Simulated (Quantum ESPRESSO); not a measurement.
# MoSe2: band edges against volume

How do the gap and the masses of MoSe2 follow its volume? The cell was relaxed beforehand at this level; its volume lies 0.3 % over that of the starting entry.

Main program and level: Quantum ESPRESSO 7.5; DFT PBEsol, scalar-relativistic, plane waves, GBRV ultrasoft pseudopotentials.

Report form: the programs' logs are mostly left out.

The database entry behind the starting cell has ideal inner coordinates that were not refined, so it need not match the best structure at ambient conditions.

## (1) Set-up

The structure is hexagonal, space group P6_3/mmc (No. 194). Conventional cell: a = 3.267 Å, b = 3.267 Å, c = 13.106 Å, α = 90.00°, β = 90.00°, γ = 120.00°. Nearest to Mo lie 6 Se at 2.52 Å. Se has 3 Mo at 2.52 Å nearest. Farther neighbours and most contacts between anions are not listed.

## (2) Ground state

The ground state of the cell from which the strained cells are made.

Input file scf.in:

```
 &control
    calculation='scf',
    prefix='x',
    outdir='./tmp',
    pseudo_dir='./pseudo',
    tprnfor=.true.,
    tstress=.true.,
 /
 &system
    ibrav=0,
    nat=6,
    ntyp=2,
    ecutwfc=40.0,
    ecutrho=240.0,
    occupations='fixed',
    nbnd=28,
 /
 &electrons
    conv_thr=1.0d-12,
    mixing_beta=0.7,
    electron_maxstep=100,
 /
ATOMIC_SPECIES
 Mo     95.9500  Mo.upf
 Se     78.9710  Se.upf
CELL_PARAMETERS angstrom
     3.267337551    0.000000000    0.000000000
    -1.633668776    2.829597322    0.000000000
     0.000000000    0.000000000   13.106183519
ATOMIC_POSITIONS crystal
 Mo     0.333333333   0.666666667   0.250000000
 Mo     0.666666667   0.333333333   0.750000000
 Se     0.333333333   0.666666667   0.622993862
 Se     0.666666667   0.333333333   0.122993861
 Se     0.333333333   0.666666667   0.877006138
 Se     0.666666667   0.333333333   0.377006138
K_POINTS automatic
 9 9 2 0 0 0
```

Command:

```bash
$ OMP_NUM_THREADS=1 mpirun -n 4 pw.x -nk 4 -in scf.in > scf.out
```

Run time: 29 s. Hardware: 4 MPI ranks of Arm Neoverse V1, shared host; peak memory 0.12 GiB.

Numbers from this step:

- free energy: -6152.6617 eV
- energy per atom: -1025.4436 eV
- volume per atom: 20.19 Å³
- pressure: -0.002 GPa
- gap on the ground-state mesh: 0.9848 eV

At this level the gap is 0.98 eV on the k-mesh of the self-consistent run, which can miss the band edges.

## (3) Cell, V/V0 = 1

The geometry is relaxed under the constraints or the target pressure that the input names.

The unstrained member of the series.

relax.in, as its differences from scf.in of step 2:

```diff
@@ -1,3 +1,3 @@
  &control
-    calculation='scf',
+    calculation='vc-relax',
     prefix='x',
@@ -7,2 +7,5 @@
     tstress=.true.,
+    forc_conv_thr=1.5d-04,
+    etot_conv_thr=1.0d-06,
+    nstep=40,
  /
@@ -14,9 +17,16 @@
     ecutrho=240.0,
-    occupations='fixed',
-    nbnd=28,
+    occupations='smearing',
+    smearing='gaussian',
+    degauss=0.001,
  /
  &electrons
-    conv_thr=1.0d-12,
+    conv_thr=1.0d-10,
     mixing_beta=0.7,
     electron_maxstep=100,
+ /
+ &ions
+ /
+ &cell
+    press_conv_thr=0.1,
+    cell_dofree='shape',
  /
```

Command:

```bash
$ OMP_NUM_THREADS=1 mpirun -n 4 pw.x -nk 4 -in relax.in > relax.out
```

The job ended after 47 s (4 MPI ranks; peak memory 0.14 GiB; 3.1 min of CPU time).

Little changed from the start: no atom moved by 0.005 Å and no cell edge by 0.1 %.

The pressure is 0.00 GPa.

## (4) Band edges, V/V0 = 1

The curvature is taken from levels at small steps around each extremum, in 13 directions and at two step lengths.

Input file bands.in:

```
 &control
  verbosity = 'high'
    calculation='bands',
    prefix='x',
    outdir='./tmp',
    pseudo_dir='./pseudo',
 /
 &system
  nbnd = 38
    ibrav=0,
    nat=6,
    ntyp=2,
    ecutwfc=40.0,
    ecutrho=240.0,
    occupations='smearing',
    smearing='gaussian',
    degauss=0.001,
 /
 &electrons
  diago_full_acc = .true.
  diago_thr_init = 1.0d-9
    conv_thr=1.0d-10,
    mixing_beta=0.7,
    electron_maxstep=100,
 /
  ATOMIC_SPECIES
 Mo     95.9500  Mo.upf
 Se     78.9710  Se.upf
CELL_PARAMETERS angstrom
     3.267337551    0.000000000    0.000000000
    -1.633668776    2.829597322    0.000000000
     0.000000000    0.000000000   13.106183519
ATOMIC_POSITIONS crystal
 Mo     0.333333333   0.666666667   0.250000000
 Mo     0.666666667   0.333333333   0.750000000
 Se     0.333333333   0.666666667   0.622993862
 Se     0.666666667   0.333333333   0.122993861
 Se     0.333333333   0.666666667   0.877006138
 Se     0.666666667   0.333333333   0.377006138
K_POINTS crystal
 159
   0.183737531  0.183737531  0.000000000 1
   0.204538048  0.173337273  0.000000000 1
   0.183737531  0.201751307  0.000000000 1
   0.183737531  0.183737531  0.083436556 1
   0.198445718  0.189121101  0.000000000 1
   0.198445718  0.163645775  0.000000000 1
   0.198445718  0.176383438  0.058998554 1
   0.198445718  0.176383438 -0.058998554 1
      [... 151 more points cut here ...]
```

Command:

```bash
$ OMP_NUM_THREADS=1 mpirun -n 4 pw.x -nk 4 -in bands.in > bands.out
```

It took 2.2 min on 4 MPI ranks; peak memory 0.09 GiB.

Principal masses from central differences at 0.008 and 0.03 1/Å; none where several bands meet, where no mass tensor could be fitted or where the gap at the point is too small for a parabola; 0.04 and 0.08 1/Å away from Γ, extrapolated to zero step, since the plane-wave count jumps with k. Band extrema:

```
      band     point      k1      k2  k3  valleys in the zone  degeneracy  E - E_VBM (eV)  direct gap there (eV)  m1 (m_e)  m2 (m_e)  m3 (m_e)  DOS mass of one valley (m_e)  conductivity mass (m_e)  non-parabolicity (1/eV)
conduction  Γ-K 0.55  0.1837  0.1837   0                    6           1          0.8744                  1.856     0.467     0.486     0.683                         0.537                     0.53                        -
   valence         Γ       0       0   0                    1           1               0                  2.639     0.958     0.958       1.2                          1.03                     1.03                        -
   valence         K  0.3333  0.3333   0                    2           1         -0.2279                    1.5     0.628     0.628       1.4                         0.821                    0.769                        -
```

The gap is 0.874 eV.

## (5) Cell, V/V0 = 0.98

The volume is imposed; shape and ions relax where symmetry leaves them free.

The cell differs from the one that the last finished run ended in (a 3.267 → 3.245 Å, b 3.267 → 3.245 Å, c 13.106 → 13.018 Å).

Changes to relax.in since step 3:

```diff
@@ -36,5 +36,5 @@
 CELL_PARAMETERS angstrom
-     3.267337551    0.000000000    0.000000000
-    -1.633668776    2.829597322    0.000000000
-     0.000000000    0.000000000   13.106183519
+     3.245408451    0.000000000    0.000000000
+    -1.622704226    2.810606164    0.000000000
+     0.000000000    0.000000000   13.018219905
 ATOMIC_POSITIONS crystal
```

Command:

```bash
$ OMP_NUM_THREADS=1 mpirun -n 4 pw.x -nk 4 -in relax.in > relax.out
```

It took 2.7 min on 4 MPI ranks; peak memory 0.14 GiB; 11 min of CPU time.

Relaxation path:

```
step  energy less that of the first step (eV)  largest force (eV/Å)  volume (Å³)
   1                                   0.0000                0.3262       118.75
   2                                  -0.0071                0.1970       118.75
   3                                  -0.0113                0.0759       118.75
   4                                  -0.0135                0.0116       118.75
   5                                  -0.0150                0.0453       118.75
   6                                  -0.0161                0.0422       118.75
   7                                  -0.0165                0.0142       118.75
   8                                  -0.0165                0.0028       118.75
   9                                  -0.0165                0.0000       118.75
  10                                  -0.0166                0.0000       118.75
```

```
conventional cell, symmetrised  before   after  change
                         a (Å)   3.245   3.261  +0.5 %
                         b (Å)   3.245   3.261  +0.5 %
                         c (Å)  13.018  12.896  -0.9 %
              volume (Å³/atom)   19.79   19.79  +0.0 %
```

The atoms that moved most (Å, as changes of fractional coordinates times the final cell):

```
atom     dx     dy      dz  length
 Se3  0.000  0.000  -0.028   0.028
 Se5  0.000  0.000   0.028   0.028
 Se6  0.000  0.000   0.028   0.028
 Se4  0.000  0.000  -0.028   0.028
```

The pressure is 0.60 GPa.

The cell grew by 0.0 % in volume. From the first step to the last the energy fell by 0.017 eV, and the largest move was 0.028 Å (Se3 and 3 other atoms alike).

## (6) Band edges, V/V0 = 0.98

Input file bands.in:

```
 &control
  verbosity = 'high'
    calculation='bands',
    prefix='x',
    outdir='./tmp',
    pseudo_dir='./pseudo',
 /
 &system
  nbnd = 38
    ibrav=0,
    nat=6,
    ntyp=2,
    ecutwfc=40.0,
    ecutrho=240.0,
    occupations='smearing',
    smearing='gaussian',
    degauss=0.001,
 /
 &electrons
  diago_full_acc = .true.
  diago_thr_init = 1.0d-9
    conv_thr=1.0d-10,
    mixing_beta=0.7,
    electron_maxstep=100,
 /
  ATOMIC_SPECIES
 Mo     95.9500  Mo.upf
 Se     78.9710  Se.upf
CELL_PARAMETERS angstrom
     3.260803861    0.000000000    0.000000000
    -1.630401931    2.823938980    0.000000000
     0.000000000    0.000000000   12.895582844
ATOMIC_POSITIONS crystal
 Mo     0.333333333   0.666666667   0.250000000
 Mo     0.666666667   0.333333333   0.750000000
 Se     0.333333333   0.666666667   0.620840015
 Se     0.666666667   0.333333333   0.120840014
 Se     0.333333333   0.666666667   0.879159985
 Se     0.666666667   0.333333333   0.379159985
K_POINTS crystal
 159
  -0.368698912  0.184349456  0.000000000 1
  -0.347939990  0.173969995  0.000000000 1
  -0.368698912  0.202327210  0.000000000 1
  -0.368698912  0.184349456  0.082095830 1
  -0.354020138  0.189722261  0.000000000 1
  -0.354020138  0.164297877  0.000000000 1
  -0.354020138  0.177010069  0.058050518 1
  -0.354020138  0.177010069 -0.058050518 1
      [... 151 more points cut here ...]
```

Command:

```bash
$ OMP_NUM_THREADS=1 mpirun -n 4 pw.x -nk 4 -in bands.in > bands.out
```

Run time: 2.1 min. Hardware: 4 MPI ranks; peak memory 0.11 GiB.

Principal masses from central differences at 0.008 and 0.03 1/Å; none where several bands meet, where no mass tensor could be fitted or where the gap at the point is too small for a parabola; 0.04 and 0.08 1/Å away from Γ, extrapolated to zero step, since the plane-wave count jumps with k. Band extrema:

```
      band     point       k1      k2  k3  valleys in the zone  degeneracy  E - E_VBM (eV)  direct gap there (eV)  m1 (m_e)  m2 (m_e)  m3 (m_e)  DOS mass of one valley (m_e)  conductivity mass (m_e)  non-parabolicity (1/eV)
conduction  Γ-K 0.55  -0.3687  0.1843   0                    6           1          0.7866                  1.814     0.453     0.461     0.657                         0.516                    0.509                        -
   valence         Γ        0       0   0                    1           1               0                   2.59     0.856     0.856      1.33                         0.992                    0.972                        -
   valence         K   0.3333  0.3333   0                    2           1          -0.268                  1.505      0.63      0.63      1.17                         0.774                    0.744                        -
```

The gap is 0.787 eV, -88 meV against the first member of the series.

## (7) Cell, V/V0 = 1.02

The cell differs from the one that the last finished run ended in (a 3.261 → 3.289 Å, b 3.261 → 3.289 Å, c 12.896 → 13.193 Å).

Changes to relax.in since step 5:

```diff
@@ -36,5 +36,5 @@
 CELL_PARAMETERS angstrom
-     3.245408451    0.000000000    0.000000000
-    -1.622704226    2.810606164    0.000000000
-     0.000000000    0.000000000   13.018219905
+     3.288976179    0.000000000    0.000000000
+    -1.644488090    2.848336923    0.000000000
+     0.000000000    0.000000000   13.192981966
 ATOMIC_POSITIONS crystal
```

Command:

```bash
$ OMP_NUM_THREADS=1 mpirun -n 4 pw.x -nk 4 -in relax.in > relax.out
```

The job ended after 3 min (4 MPI ranks; peak memory 0.14 GiB).

The steps of the relaxation:

```
step  energy less that of the first step (eV)  largest force (eV/Å)  volume (Å³)
   1                                   0.0000                0.3001       123.59
   2                                  -0.0061                0.1919       123.59
   3                                  -0.0108                0.0468       123.59
   4                                  -0.0124                0.0120       123.59
   5                                  -0.0136                0.0330       123.59
   6                                  -0.0149                0.0379       123.59
   7                                  -0.0159                0.0186       123.59
   8                                  -0.0159                0.0062       123.59
   9                                  -0.0159                0.0001       123.59
  10                                  -0.0159                0.0001       123.59
```

```
conventional cell, symmetrised  before   after  change
                         a (Å)   3.289   3.272  -0.5 %
                         b (Å)   3.289   3.272  -0.5 %
                         c (Å)  13.193  13.331  +1.0 %
              volume (Å³/atom)   20.60   20.60  +0.0 %
```

The atoms that moved most (Å, as changes of fractional coordinates times the final cell):

```
atom     dx     dy      dz  length
 Se4  0.000  0.000   0.029   0.029
 Se3  0.000  0.000   0.029   0.029
 Se6  0.000  0.000  -0.029   0.029
 Se5  0.000  0.000  -0.029   0.029
```

The pressure is -0.40 GPa.

The cell grew by 0.0 % in volume. First to last step the energy falls by 0.016 eV; the largest move, 0.029 Å, is that of Se4 and 3 other atoms alike.

## (8) Band edges, V/V0 = 1.02

Input file bands.in:

```
 &control
  verbosity = 'high'
    calculation='bands',
    prefix='x',
    outdir='./tmp',
    pseudo_dir='./pseudo',
 /
 &system
  nbnd = 38
    ibrav=0,
    nat=6,
    ntyp=2,
    ecutwfc=40.0,
    ecutrho=240.0,
    occupations='smearing',
    smearing='gaussian',
    degauss=0.001,
 /
 &electrons
  diago_full_acc = .true.
  diago_thr_init = 1.0d-9
    conv_thr=1.0d-10,
    mixing_beta=0.7,
    electron_maxstep=100,
 /
  ATOMIC_SPECIES
 Mo     95.9500  Mo.upf
 Se     78.9710  Se.upf
CELL_PARAMETERS angstrom
     3.271897277    0.000000000    0.000000000
    -1.635948639    2.833546160    0.000000000
     0.000000000    0.000000000   13.331072925
ATOMIC_POSITIONS crystal
 Mo     0.333333333   0.666666667   0.250000000
 Mo     0.666666667   0.333333333   0.750000000
 Se     0.333333333   0.666666667   0.625196202
 Se     0.666666667   0.333333333   0.125196201
 Se     0.333333333   0.666666667   0.874803798
 Se     0.666666667   0.333333333   0.374803798
K_POINTS crystal
 159
  -0.366040467  0.183020234  0.000000000 1
  -0.345210922  0.172605461  0.000000000 1
  -0.366040467  0.201059149  0.000000000 1
  -0.366040467  0.183020234  0.084868246 1
  -0.351311755  0.188411317  0.000000000 1
  -0.351311755  0.162900438  0.000000000 1
  -0.351311755  0.175655877  0.060010912 1
  -0.351311755  0.175655877 -0.060010912 1
      [... 151 more points cut here ...]
```

Command:

```bash
$ OMP_NUM_THREADS=1 mpirun -n 4 pw.x -nk 4 -in bands.in > bands.out
```

The job ended after 2.4 min (4 MPI ranks; peak memory 0.11 GiB).

Principal masses from central differences at 0.008 and 0.03 1/Å; none where several bands meet, where no mass tensor could be fitted or where the gap at the point is too small for a parabola; 0.04 and 0.08 1/Å away from Γ, extrapolated to zero step, since the plane-wave count jumps with k. Band extrema:

```
      band     point      k1      k2  k3  valleys in the zone  degeneracy  E - E_VBM (eV)  direct gap there (eV)  m1 (m_e)  m2 (m_e)  m3 (m_e)  DOS mass of one valley (m_e)  conductivity mass (m_e)  non-parabolicity (1/eV)
conduction  Γ-K 0.55  -0.366   0.183   0                    6           1          0.9629                  1.895     0.481     0.513     0.711                          0.56                    0.552                        -
   valence         Γ       0       0   0                    1           1               0                  2.693      1.07      1.07      1.09                          1.08                     1.08                        -
   valence         K  0.3333  0.3333   0                    2           1         -0.1855                  1.499     0.627     0.627      1.69                         0.873                    0.794                        -
```

The gap is 0.963 eV, +89 meV against the first member of the series.

## (9) Cell, V/V0 = 0.96

The cell differs from the one that the last finished run ended in (a 3.272 → 3.223 Å, b 3.272 → 3.223 Å, c 13.331 → 12.929 Å).

Changes to relax.in since step 7:

```diff
@@ -36,5 +36,5 @@
 CELL_PARAMETERS angstrom
-     3.288976179    0.000000000    0.000000000
-    -1.644488090    2.848336923    0.000000000
-     0.000000000    0.000000000   13.192981966
+     3.223178928    0.000000000    0.000000000
+    -1.611589464    2.791354833    0.000000000
+     0.000000000    0.000000000   12.929051217
 ATOMIC_POSITIONS crystal
```

Command:

```bash
$ OMP_NUM_THREADS=1 mpirun -n 4 pw.x -nk 4 -in relax.in > relax.out
```

Elapsed: 2.7 min, on 4 MPI ranks; peak memory 0.14 GiB.

Relaxation path:

```
step  energy less that of the first step (eV)  largest force (eV/Å)  volume (Å³)
   1                                   0.0000                0.6783       116.32
   2                                  -0.0301                0.3963       116.32
   3                                  -0.0475                0.1382       116.32
   4                                  -0.0559                0.0225       116.32
   5                                  -0.0618                0.0900       116.32
   6                                  -0.0657                0.0743       116.32
   7                                  -0.0664                0.0238       116.32
   8                                  -0.0665                0.0016       116.32
   9                                  -0.0665                0.0000       116.32
  10                                  -0.0664                0.0003       116.32
```

```
conventional cell, symmetrised  before   after  change
                         a (Å)   3.223   3.252  +0.9 %
                         b (Å)   3.223   3.252  +0.9 %
                         c (Å)  12.929  12.703  -1.7 %
              volume (Å³/atom)   19.39   19.39  -0.0 %
```

The atoms that moved most (Å, as changes of fractional coordinates times the final cell):

```
atom     dx     dy      dz  length
 Se3  0.000  0.000  -0.054   0.054
 Se5  0.000  0.000   0.054   0.054
 Se6  0.000  0.000   0.054   0.054
 Se4  0.000  0.000  -0.054   0.054
```

Final coordinates:

```cif
data_structure
_symmetry_space_group_name_H-M 'P 1'
_symmetry_Int_Tables_number 1
_cell_length_a 3.2517
_cell_length_b 3.2517
_cell_length_c 12.7029
_cell_angle_alpha 90.000
_cell_angle_beta 90.000
_cell_angle_gamma 120.000
_cell_volume 116.32
loop_
_atom_site_label
_atom_site_type_symbol
_atom_site_fract_x
_atom_site_fract_y
_atom_site_fract_z
_atom_site_occupancy
Mo1 Mo 0.33333 0.66667 0.25000 1
Mo2 Mo 0.66667 0.33333 0.75000 1
Se3 Se 0.33333 0.66667 0.61878 1
Se4 Se 0.66667 0.33333 0.11878 1
Se5 Se 0.33333 0.66667 0.88122 1
Se6 Se 0.66667 0.33333 0.38122 1
```

The pressure is 1.46 GPa.

The cell shrank by 0.0 % in volume. From the first step to the last the energy fell by 0.066 eV, and the largest move was 0.05 Å (Se3 and 3 other atoms alike).

(Part 1 of 3 ends here.)

[Launcher and loader lines and one remark on files are left out of these logs.]

[Logs are printed without paths, hosts, clocks, repeated set-up lines and the standing remarks that a program may print on its own settings, such as how far it seeks lower states.]

[Hosts, paths, dates, database ids (printed as entryN), source tags and the programs' standing remarks are cut or masked in the printed files.]
